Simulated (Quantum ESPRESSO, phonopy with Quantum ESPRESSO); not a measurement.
# TlBr (Pm-3m): a volume series of phonon spectra

Aim: how the vibrations of TlBr shift with volume, and the expansion that follows.

Program: Quantum ESPRESSO 7.5. Level of theory: DFT PBE, scalar-relativistic, plane waves, GBRV ultrasoft pseudopotentials. Results are calculated unless marked as measured.

Report form: the programs' logs are mostly left out.

### Step 1. The structure

The structure is cubic, space group Pm-3m (No. 221). Conventional cell: a = 3.980 Å, b = 3.980 Å, c = 3.980 Å, α = 90.00°, β = 90.00°, γ = 90.00°. Nearest to Tl lie 8 Br at 3.45 Å. Nearest to Br lie 8 Tl at 3.45 Å. Farther neighbours and most contacts between anions are not listed.

### Step 2. Probe on a coarse mesh

A cheap single point shows whether the cell is a metal or an insulator and how far it is from rest; that sets the k-mesh and the occupations of what follows.

File probe.in:

```
 &control
    calculation='scf',
    prefix='x',
    outdir='./tmp',
    pseudo_dir='./pseudo',
    tprnfor=.true.,
    tstress=.true.,
    verbosity='high',
 /
 &system
    ibrav=0,
    nat=2,
    ntyp=2,
    ecutwfc=40.0,
    ecutrho=240.0,
    occupations='smearing',
    smearing='gaussian',
    degauss=0.01,
 /
 &electrons
    conv_thr=1.0d-07,
    mixing_beta=0.7,
    electron_maxstep=100,
 /
ATOMIC_SPECIES
 Tl    204.3800  Tl.upf
 Br     79.9040  Br.upf
CELL_PARAMETERS angstrom
     3.980000000    0.000000000    0.000000000
     0.000000000    3.980000000    0.000000000
     0.000000000    0.000000000    3.980000000
ATOMIC_POSITIONS crystal
 Tl     0.000000000   0.000000000   0.000000000
 Br     0.500000000   0.500000000   0.500000000
K_POINTS automatic
 4 4 4 0 0 0
```

Command:

```
$ OMP_NUM_THREADS=1 mpirun -n 8 pw.x -nk 8 -in probe.in > probe.out
```

Wall time 3.4 s (8 MPI ranks of Intel Xeon at 2.70GHz, shared host).

A gap read on the k-mesh alone can miss the band edges.

Numbers from this step:

```yaml
volume_per_atom: 31.52 Å³
pressure: 0.518 GPa
gap_on_the_k_mesh: 1.856 eV
```

The start is under 0.52 GPa at this level and looks like an insulator or semiconductor on this mesh.

### Step 3. Relaxation

The vibrations must be taken about the equilibrium of this functional, not about the starting cell, so the structure is relaxed.

File relax.in:

```
 &control
    calculation='vc-relax',
    prefix='x',
    outdir='./tmp',
    pseudo_dir='./pseudo',
    tprnfor=.true.,
    tstress=.true.,
    forc_conv_thr=2.0d-05,
    etot_conv_thr=1.0d-07,
    nstep=40,
 /
 &system
    ibrav=0,
    nat=2,
    ntyp=2,
    ecutwfc=40.0,
    ecutrho=240.0,
    occupations='fixed',
    nbnd=12,
 /
 &electrons
    conv_thr=1.0d-11,
    mixing_beta=0.7,
    electron_maxstep=100,
 /
 &ions
 /
 &cell
    press_conv_thr=0.1,
 /
ATOMIC_SPECIES
 Tl    204.3800  Tl.upf
 Br     79.9040  Br.upf
CELL_PARAMETERS angstrom
     3.980000000    0.000000000    0.000000000
     0.000000000    3.980000000    0.000000000
     0.000000000    0.000000000    3.980000000
ATOMIC_POSITIONS crystal
 Tl     0.000000000   0.000000000   0.000000000
 Br     0.500000000   0.500000000   0.500000000
K_POINTS automatic
 8 8 8 0 0 0
```

Command:

```
$ OMP_NUM_THREADS=1 mpirun -n 8 pw.x -nk 8 -in relax.in > relax.out
```

It took 24 s on 8 MPI ranks; 3.1 min of CPU time.

The steps of the relaxation:

| step | energy less that of the first step (eV) | largest force (eV/Å) | volume (Å³) |
| --- | --- | --- | --- |
| 1 | 0.0000 | 0.0000 | 63.04 |
| 2 | -0.0005 | 0.0000 | 63.20 |
| 3 | -0.0009 | 0.0000 | 63.38 |
| 4 | -0.0013 | 0.0000 | 63.64 |
| 5 | -0.0017 | 0.0000 | 64.03 |
| 6 | -0.0017 | 0.0000 | 64.19 |
| 7 | -0.0017 | 0.0000 | 64.19 |
| 8 | -0.0068 | 0.0000 | 64.19 |

| conventional cell, symmetrised | before | after | change |
| --- | --- | --- | --- |
| a (Å) | 3.980 | 4.004 | +0.6 % |
| b (Å) | 3.980 | 4.004 | +0.6 % |
| c (Å) | 3.980 | 4.004 | +0.6 % |
| volume (Å³/atom) | 31.52 | 32.09 | +1.8 % |

The relaxed structure:

```
CELL_PARAMETERS angstrom
4.00394 0.00000 0.00000
0.00000 4.00394 0.00000
0.00000 0.00000 4.00394
ATOMIC_POSITIONS crystal
Tl 0.00000 0.00000 0.00000
Br 0.50000 0.50000 0.50000
```

This step gave:

```
volume per atom   : 32.09 Å³
pressure          : 0.05700 GPa
gap on the k-mesh : 1.911 eV
```

After the last step pw.x solved the final cell once more on a basis chosen for it, which moves the energy without moving the atoms.

### Step 4. Self-consistent run

A tight ground state at this cell gives the energy of this member; its pressure is the stress at this cutoff, which can carry an offset from the finite basis.

File scf.in:

```
 &control
    calculation='scf',
    prefix='x',
    outdir='./tmp',
    pseudo_dir='./pseudo',
    tprnfor=.true.,
    tstress=.true.,
 /
 &system
    ibrav=0,
    nat=2,
    ntyp=2,
    ecutwfc=40.0,
    ecutrho=240.0,
    occupations='fixed',
    nbnd=12,
 /
 &electrons
    conv_thr=1.0d-12,
    mixing_beta=0.7,
    electron_maxstep=100,
 /
ATOMIC_SPECIES
 Tl    204.3800  Tl.upf
 Br     79.9040  Br.upf
CELL_PARAMETERS angstrom
     4.003944835    0.000000000    0.000000000
     0.000000000    4.003944835    0.000000000
     0.000000000    0.000000000    4.003944835
ATOMIC_POSITIONS crystal
 Tl     0.000000000   0.000000000   0.000000000
 Br     0.500000000   0.500000000   0.500000000
K_POINTS automatic
 8 8 8 0 0 0
```

Command:

```
$ OMP_NUM_THREADS=1 mpirun -n 8 pw.x -nk 8 -in scf.in > scf.out
```

Wall time 5.9 s (8 MPI ranks).

This step gave:

* pressure: 0.05800 GPa

On a basis chosen for the relaxed cell the pressure is 0.058 GPa, small enough for phonons.

### Step 5. Born charges and dielectric tensor

In a polar crystal the Born charges and ε∞ give the long-range dipole term that a finite supercell misses. They are those of this k-mesh and were not tested on a denser one; where the gap is small they converge slowly, and the LO modes with them.

File ph.in:

```
phonons
 &inputph
    prefix='x',
    outdir='./tmp',
    fildyn='x.dyn',
    tr2_ph=1.0d-18,
    epsil=.true.,
 /
0.000000000 0.000000000 0.000000000
```

scf.in is that of step 4.

Command:

```
$ OMP_NUM_THREADS=1 mpirun -n 8 ph.x -nk 8 -in ph.in > ph.out
```

The job ended after 62 s (8 MPI ranks).

This step gave:

- Γ frequencies: 4.99, 4.99, 4.99, 31.84, 31.84, 31.84 cm⁻¹ (negative: imaginary)
- Γ symmetry: T_1u G_15 G_4- I, T_1u G_15 G_4- I, T_1u G_15 G_4- I, T_1u G_15 G_4- I, T_1u G_15 G_4- I, T_1u G_15 G_4- I

ε∞:

```
5.94 0.00 0.00
0.00 5.94 0.00
0.00 0.00 5.94
```

Born charge (rows field, columns displacement), before the sum rule (e), principal values of the symmetric part by kind of site:

| atom | atoms with these values | low | middle | high | mean |
| --- | --- | --- | --- | --- | --- |
| Tl1 | 1 | 2.02 | 2.02 | 2.02 | 2.02 |
| Br2 | 1 | -2.09 | -2.09 | -2.09 | -2.09 |

In full for Br2:

```
-2.09  0.00  0.00
 0.00 -2.09  0.00
 0.00  0.00 -2.09
```

The Born charges sum to zero within 0.070 e; the rest is removed before use. Acoustic frequencies in this log differ from zero by the error of the sum rule, which ph.x does not impose.

### Step 6. Forces on a displaced cell

One atom (for the harmonic constants) or a pair of atoms (for the cubic ones) is moved by a few hundredths of an ångström; the forces on all atoms give a column of force constants. The threshold is tight because the forces are small.

System of this step: TlBr. Symmetry: P4mm, No. 99, tetragonal system. Conventional cell: a = 8.008 Å, b = 8.008 Å, c = 8.008 Å, α = 90.00°, β = 90.00°, γ = 90.00°. Nearest to Tl lie 8 Br at 3.47 to 3.48 Å. Nearest to Tl lie 8 Br at 3.46 to 3.47 Å. Nearest to Br lie 8 Tl at 3.46 to 3.48 Å. Nearest to Br lie 8 Tl at 3.47 Å. Nearest to Br lie 8 Tl at 3.47 Å. Farther neighbours and most contacts between anions are not listed.

File disp-00002.in:

```
 &control
    calculation='scf',
    prefix='x',
    outdir='./tmp',
    pseudo_dir='./pseudo',
    tprnfor=.true.,
    disk_io='none',
 /
 &system
    ibrav=0,
    nat=16,
    ntyp=2,
    ecutwfc=40.0,
    ecutrho=240.0,
    occupations='fixed',
    nbnd=82,
 /
 &electrons
    conv_thr=1.0d-11,
    mixing_beta=0.7,
    electron_maxstep=100,
 /
ATOMIC_SPECIES
 Tl    204.3800  Tl.upf
 Br     79.9040  Br.upf
CELL_PARAMETERS angstrom
     8.007889670    0.000000000    0.000000000
     0.000000000    8.007889670    0.000000000
     0.000000000    0.000000000    8.007889670
ATOMIC_POSITIONS crystal
 Tl     0.000000000   0.000000000   0.000000000
 Tl     0.500000000   0.000000000   0.000000000
 Tl     0.000000000   0.500000000   0.000000000
 Tl     0.500000000   0.500000000   0.000000000
 Tl     0.000000000   0.000000000   0.500000000
 Tl     0.500000000   0.000000000   0.500000000
 Tl     0.000000000   0.500000000   0.500000000
 Tl     0.500000000   0.500000000   0.500000000
 Br     0.252497537   0.250000000   0.250000000
 Br     0.750000000   0.250000000   0.250000000
 Br     0.250000000   0.750000000   0.250000000
 Br     0.750000000   0.750000000   0.250000000
 Br     0.250000000   0.250000000   0.750000000
 Br     0.750000000   0.250000000   0.750000000
 Br     0.250000000   0.750000000   0.750000000
 Br     0.750000000   0.750000000   0.750000000
K_POINTS automatic
 3 3 3 0 0 0
```

Command:

```
$ OMP_NUM_THREADS=1 mpirun -n 4 pw.x -nk 4 -in disp-00002.in > disp-00002.out
```

Wall time 2.9 min (4 MPI ranks); 12 min of CPU time.

This step gave:

```
gap on the k-mesh : 1.910 eV
```

At this level the gap is 1.91 eV on the k-mesh of the self-consistent run, which can miss the band edges.

### Step 7. Forces on a displaced cell

disp-00001.in, as its differences from disp-00002.in of step 6:

```diff
@@ -30,3 +30,3 @@
 ATOMIC_POSITIONS crystal
- Tl     0.000000000   0.000000000   0.000000000
+ Tl     0.002497537   0.000000000   0.000000000
  Tl     0.500000000   0.000000000   0.000000000
@@ -38,3 +38,3 @@
  Tl     0.500000000   0.500000000   0.500000000
- Br     0.252497537   0.250000000   0.250000000
+ Br     0.250000000   0.250000000   0.250000000
  Br     0.750000000   0.250000000   0.250000000
```

Command:

```
$ OMP_NUM_THREADS=1 mpirun -n 4 pw.x -nk 4 -in disp-00001.in > disp-00001.out
```

The job ended after 3 min (4 MPI ranks; 12 min of CPU time).

### Step 8. Lattice dynamics at this volume, V/V0 1

This step: DFT PBE, scalar-relativistic, plane waves, GBRV ultrasoft pseudopotentials (phonopy with Quantum ESPRESSO 4.10.0 / 7.5).

Run time: 3 min. Hardware: 8 threads; 23 min of CPU time.

This step gave:

| Property | Result |
| --- | --- |
| point group | m-3m |
| highest frequency | 102.6 cm⁻¹ |
| Debye temperature from the second moment | 99 K |
| lowest frequency on the path | 0 cm⁻¹ |
| zero-point energy | 0.01786 eV/cell |
| Γ frequencies | 0, 0, 0, 31.44, 31.44, 31.44 cm⁻¹ (negative: imaginary) |

Phonopy, LO-TO term from ph.x's tensors. The phonon branches at the labelled points (cm⁻¹):

| point | branch 1 | branch 2 | branch 3 | branch 4 | branch 5 | branch 6 |
| --- | --- | --- | --- | --- | --- | --- |
| Γ | 0 | 0 | 0 | 31 | 31 | 102 |
| halfway | 14 | 14 | 41 | 41 | 44 | 103 |
| X | 15 | 15 | 50 | 50 | 64 | 102 |
| halfway | 12 | 31 | 43 | 52 | 58 | 84 |
| M | 6 | 35 | 37 | 37 | 64 | 64 |
| halfway | 13 | 31 | 42 | 43 | 59 | 88 |
| Γ | 0 | 0 | 0 | 31 | 31 | 102 |
| halfway | 29 | 29 | 43 | 59 | 59 | 81 |
| R | 39 | 39 | 39 | 86 | 86 | 86 |
| halfway | 26 | 32 | 46 | 58 | 66 | 79 |
| X | 15 | 15 | 50 | 50 | 64 | 102 |
| jump to R | 39 | 39 | 39 | 86 | 86 | 86 |
| halfway | 28 | 38 | 38 | 66 | 75 | 75 |
| M | 6 | 35 | 37 | 37 | 64 | 64 |

Harmonic. Thermo, by row:

| T (K) | F_vib (meV/atom) | S (J/mol-atom/K) | C_V (J/mol-atom/K) |
| --- | --- | --- | --- |
| 0 | 8.93 | 0 | 0 |
| 50 | 3.71 | 22.34 | 20.9 |
| 100 | -12.31 | 38 | 23.78 |
| 150 | -34.7 | 47.79 | 24.41 |
| 200 | -61.37 | 54.84 | 24.64 |
| 250 | -91.27 | 60.35 | 24.74 |
| 300 | -123.8 | 64.87 | 24.8 |
| 350 | -158.4 | 68.7 | 24.84 |
| 400 | -194.9 | 72.02 | 24.86 |
| 450 | -233 | 74.94 | 24.87 |
| 500 | -272.5 | 77.56 | 24.89 |
| 550 | -313.3 | 79.94 | 24.89 |
| 600 | -355.3 | 82.1 | 24.9 |
| 650 | -398.4 | 84.1 | 24.91 |
| 700 | -442.4 | 85.94 | 24.91 |
| 750 | -487.4 | 87.66 | 24.91 |
| 800 | -533.3 | 89.27 | 24.91 |
| 850 | -579.9 | 90.78 | 24.92 |
| 900 | -627.3 | 92.2 | 24.92 |
| 950 | -675.5 | 93.55 | 24.92 |
| 1000 | -724.3 | 94.83 | 24.92 |

The modes has structure finer than the step of the table below, so its rows give means over 5 cm⁻¹, whole bins alone (the curve runs from -10 to 116 cm⁻¹). Peaks (cm⁻¹: height): Br 48.5: 0.0812, 76.9: 0.0571; Tl 15.3: 0.0848, 36.6: 0.0884.

Phonopy on the run's constants, 15x15x15 mesh, Gaussian sigma 2.0 cm⁻¹. Modes against wavenumber; means over each step; values in 1/cm⁻¹/cell:

| wavenumber (cm⁻¹) | Br | Tl |
| --- | --- | --- |
| -5 | 5.2e-6 | 1.4e-5 |
| 0 | 5.7e-5 | 1.8e-4 |
| 5 | 2.9e-4 | 0.00317 |
| 10 | 0.00113 | 0.0299 |
| 15 | 0.00235 | 0.0783 |
| 20 | 0.00171 | 0.0649 |
| 25 | 0.00213 | 0.0608 |
| 30 | 0.00309 | 0.0675 |
| 35 | 0.0117 | 0.0835 |
| 40 | 0.0365 | 0.0713 |
| 45 | 0.0669 | 0.0608 |
| 50 | 0.0695 | 0.0340 |
| 55 | 0.0561 | 0.0198 |
| 60 | 0.0571 | 0.0114 |
| 65 | 0.0552 | 0.00337 |
| 70 | 0.0388 | 6.4e-4 |
| 75 | 0.0509 | 4.0e-4 |
| 80 | 0.0518 | 7.0e-4 |
| 85 | 0.0288 | 0.00117 |
| 90 | 0.0234 | 0.00189 |
| 95 | 0.0221 | 0.00268 |
| 100 | 0.0177 | 0.00294 |
| 105 | 0.00312 | 6.3e-4 |
| 110 | 1.9e-5 | 5.3e-6 |

No LO-TO term. The modes at Γ (shares of kinetic energy by element, %):

| mode | frequency (cm⁻¹) | symmetry | Tl % | Br % |
| --- | --- | --- | --- | --- |
| 1 | 0.0 | T1u | 72 | 28 |
| 2 | 0.0 | T1u | 72 | 28 |
| 3 | 0.0 | T1u | 72 | 28 |
| 4 | 31.4 | T1u | 28 | 72 |
| 5 | 31.4 | T1u | 28 | 72 |
| 6 | 31.4 | T1u | 28 | 72 |

Displacements in mode 4 (31.4 cm⁻¹), the largest set to 1:
```
Tl1  0.00  0.00 -0.39
Br2  0.00  0.00  1.00
```

No mode is imaginary beyond numerical noise along the path.

The time given is that of the 2 pw.x runs on displaced cells behind this step.

The supercell is 8.0 Å across at its narrowest and was not tested against a larger one: only its own wavevectors are exact, and acoustic branches between them, with the entropy at low temperature, can be off.

### Step 9. Ground state at this cell, V/V0 1.015

This step: DFT PBE, scalar-relativistic, plane waves, GBRV ultrasoft pseudopotentials (Quantum ESPRESSO 7.5).

System of this step: TlBr. The structure is cubic, space group Pm-3m (No. 221). The conventional cell has a = 4.024 Å, b = 4.024 Å, c = 4.024 Å, α = 90.00°, β = 90.00°, γ = 90.00°. Nearest to Tl lie 8 Br at 3.48 Å. Nearest to Br lie 8 Tl at 3.48 Å. Farther neighbours and most contacts between anions are not listed.

Changes to scf.in since step 5:

```diff
@@ -26,5 +26,5 @@
 CELL_PARAMETERS angstrom
-     4.003944835    0.000000000    0.000000000
-     0.000000000    4.003944835    0.000000000
-     0.000000000    0.000000000    4.003944835
+     4.023865286    0.000000000    0.000000000
+     0.000000000    4.023865286    0.000000000
+     0.000000000    0.000000000    4.023865286
 ATOMIC_POSITIONS crystal
```

Command:

```
$ OMP_NUM_THREADS=1 mpirun -n 8 pw.x -nk 8 -in scf.in > scf.out
```

The job ended after 6.1 s (8 MPI ranks).

At this level the gap is 1.95 eV on the k-mesh of the self-consistent run, which can miss the band edges.

### Step 10. Born charges and dielectric tensor

ph.in is that of step 5.

scf.in is that of step 9.

Command:

```
$ OMP_NUM_THREADS=1 mpirun -n 8 ph.x -nk 8 -in ph.in > ph.out
```

Run time: 58 s. Hardware: 8 MPI ranks.

The Born charges sum to zero within 0.069 e; the rest is removed before use. Acoustic frequencies in this log differ from zero by the error of the sum rule, which ph.x does not impose.

### Step 11. Forces on a displaced cell

System of this step: TlBr. The structure is tetragonal, space group P4mm (No. 99). Conventional cell: a = 8.048 Å, b = 8.048 Å, c = 8.048 Å, α = 90.00°, β = 90.00°, γ = 90.00°. Nearest to Tl lie 8 Br at 3.47 to 3.50 Å. Nearest to Tl lie 8 Br at 3.48 Å. Nearest to Tl lie 8 Br at 3.48 Å. Farther neighbours and most contacts between anions are not listed.

Changes to disp-00001.in since step 7:

```diff
@@ -26,7 +26,7 @@
 CELL_PARAMETERS angstrom
-     8.007889670    0.000000000    0.000000000
-     0.000000000    8.007889670    0.000000000
-     0.000000000    0.000000000    8.007889670
+     8.047730573    0.000000000    0.000000000
+     0.000000000    8.047730573    0.000000000
+     0.000000000    0.000000000    8.047730573
 ATOMIC_POSITIONS crystal
- Tl     0.002497537   0.000000000   0.000000000
+ Tl     0.002485173   0.000000000   0.000000000
  Tl     0.500000000   0.000000000   0.000000000
```

Command:

```
$ OMP_NUM_THREADS=1 mpirun -n 4 pw.x -nk 4 -in disp-00001.in > disp-00001.out
```

Elapsed: 2.8 min, on 4 MPI ranks.

### Step 12. Lattice dynamics at this volume, V/V0 1.015

This step: DFT PBE, scalar-relativistic, plane waves, GBRV ultrasoft pseudopotentials (phonopy with Quantum ESPRESSO 4.10.0 / 7.5).

Elapsed: 2.8 min, on 8 threads; 22 min of CPU time.

Phonopy, LO-TO term from ph.x's tensors. Phonon branches along the path, in cm⁻¹:

| point | branch 1 | branch 2 | branch 3 | branch 4 | branch 5 | branch 6 |
| --- | --- | --- | --- | --- | --- | --- |
| Γ | 0 | 0 | 0 | 26 | 26 | 100 |
| halfway | 12 | 12 | 37 | 37 | 43 | 101 |
| X | 13 | 13 | 47 | 47 | 62 | 100 |
| halfway | 9 | 29 | 40 | 51 | 56 | 82 |
| M | 0 | 31 | 37 | 37 | 61 | 61 |
| halfway | 11 | 30 | 39 | 41 | 56 | 87 |
| Γ | 0 | 0 | 0 | 26 | 26 | 100 |
| halfway | 28 | 28 | 41 | 56 | 56 | 79 |
| R | 38 | 38 | 38 | 83 | 83 | 83 |
| halfway | 25 | 31 | 45 | 56 | 63 | 77 |
| X | 13 | 13 | 47 | 47 | 62 | 100 |
| jump to R | 38 | 38 | 38 | 83 | 83 | 83 |
| halfway | 27 | 38 | 38 | 63 | 73 | 73 |
| M | 0 | 31 | 37 | 37 | 61 | 61 |

No mode is imaginary beyond numerical noise along the path. The highest zone-centre mode (no LO–TO term) moved by -17.0 % for a volume change of +1.5 %.

The time given is that of the 2 pw.x runs on displaced cells behind this step.

### Step 13. Ground state at this cell, V/V0 0.985

This step: DFT PBE, scalar-relativistic, plane waves, GBRV ultrasoft pseudopotentials (Quantum ESPRESSO 7.5).

System of this step: TlBr. The structure is cubic, space group Pm-3m (No. 221). Conventional cell: a = 3.984 Å, b = 3.984 Å, c = 3.984 Å, α = 90.00°, β = 90.00°, γ = 90.00°. Tl has 8 Br at 3.45 Å nearest. Nearest to Br lie 8 Tl at 3.45 Å. Farther neighbours and most contacts between anions are not listed.

Changes to scf.in since step 10:

```diff
@@ -26,5 +26,5 @@
 CELL_PARAMETERS angstrom
-     4.023865286    0.000000000    0.000000000
-     0.000000000    4.023865286    0.000000000
-     0.000000000    0.000000000    4.023865286
+     3.983824170    0.000000000    0.000000000
+     0.000000000    3.983824170    0.000000000
+     0.000000000    0.000000000    3.983824170
 ATOMIC_POSITIONS crystal
```

Command:

```
$ OMP_NUM_THREADS=1 mpirun -n 8 pw.x -nk 8 -in scf.in > scf.out
```

Wall time 6.8 s (8 MPI ranks).

The run ends at a pressure of 0.42 GPa.

### Step 14. Born charges and dielectric tensor

ph.in is that of step 10.

scf.in is that of step 13.

Command:

```
$ OMP_NUM_THREADS=1 mpirun -n 8 ph.x -nk 8 -in ph.in > ph.out
```

Wall time 59 s (8 MPI ranks); 7.7 min of CPU time.

The Born charges sum to zero within 0.069 e; the rest is removed before use. Acoustic frequencies in this log differ from zero by the error of the sum rule, which ph.x does not impose.

### Step 15. Forces on a displaced cell

System of this step: TlBr. The structure is tetragonal, space group P4mm (No. 99). The conventional cell has a = 7.968 Å, b = 7.968 Å, c = 7.968 Å, α = 90.00°, β = 90.00°, γ = 90.00°. Tl has 8 Br at 3.44 to 3.46 Å nearest. Nearest to Tl lie 8 Br at 3.45 Å. Nearest to Tl lie 8 Br at 3.45 Å. Farther neighbours and most contacts between anions are not listed.

Changes to disp-00001.in since step 11:

```diff
@@ -26,7 +26,7 @@
 CELL_PARAMETERS angstrom
-     8.047730573    0.000000000    0.000000000
-     0.000000000    8.047730573    0.000000000
-     0.000000000    0.000000000    8.047730573
+     7.967648339    0.000000000    0.000000000
+     0.000000000    7.967648339    0.000000000
+     0.000000000    0.000000000    7.967648339
 ATOMIC_POSITIONS crystal
- Tl     0.002485173   0.000000000   0.000000000
+ Tl     0.002510151   0.000000000   0.000000000
  Tl     0.500000000   0.000000000   0.000000000
```

Command:

```
$ OMP_NUM_THREADS=1 mpirun -n 4 pw.x -nk 4 -in disp-00001.in > disp-00001.out
```

It took 2.7 min on 4 MPI ranks.

### Step 16. Lattice dynamics at this volume, V/V0 0.985

This step: DFT PBE, scalar-relativistic, plane waves, GBRV ultrasoft pseudopotentials (phonopy with Quantum ESPRESSO 4.10.0 / 7.5).

The job ended after 2.7 min (8 threads; 21 min of CPU time).

Phonopy, LO-TO term from ph.x's tensors. The phonon branches at the labelled points (cm⁻¹):

| point | branch 1 | branch 2 | branch 3 | branch 4 | branch 5 | branch 6 |
| --- | --- | --- | --- | --- | --- | --- |
| Γ | 0 | 0 | 0 | 35 | 35 | 104 |
| halfway | 15 | 15 | 44 | 44 | 44 | 104 |
| X | 17 | 17 | 53 | 53 | 64 | 104 |
| halfway | 13 | 32 | 47 | 52 | 62 | 86 |
| M | 9 | 38 | 38 | 39 | 67 | 67 |
| halfway | 14 | 31 | 45 | 46 | 62 | 90 |
| Γ | 0 | 0 | 0 | 35 | 35 | 104 |
| halfway | 29 | 29 | 44 | 62 | 62 | 83 |
| R | 40 | 40 | 40 | 88 | 88 | 88 |
| halfway | 28 | 33 | 46 | 61 | 68 | 81 |
| X | 17 | 17 | 53 | 53 | 64 | 104 |
| jump to R | 40 | 40 | 40 | 88 | 88 | 88 |
| halfway | 29 | 39 | 39 | 68 | 78 | 78 |
| M | 9 | 38 | 38 | 39 | 67 | 67 |

No mode is imaginary beyond numerical noise along the path. The highest zone-centre mode (no LO–TO term) moved by +12.0 % for a volume change of -1.5 %.

The time given is that of the 2 pw.x runs on displaced cells behind this step.

[end of part 1 of 2]

[Logs are printed without paths, hosts, clocks, repeated set-up lines and the standing remarks that a program may print on its own settings, such as how far it seeks lower states.]

[Hosts, paths, dates, database ids (printed as entryN), source tags and the programs' standing remarks are cut or masked in the printed files.]

[A step with changed settings may run another functional than the one named; its input shows which.]

[Of the runs on displaced cells, only some may be shown.]
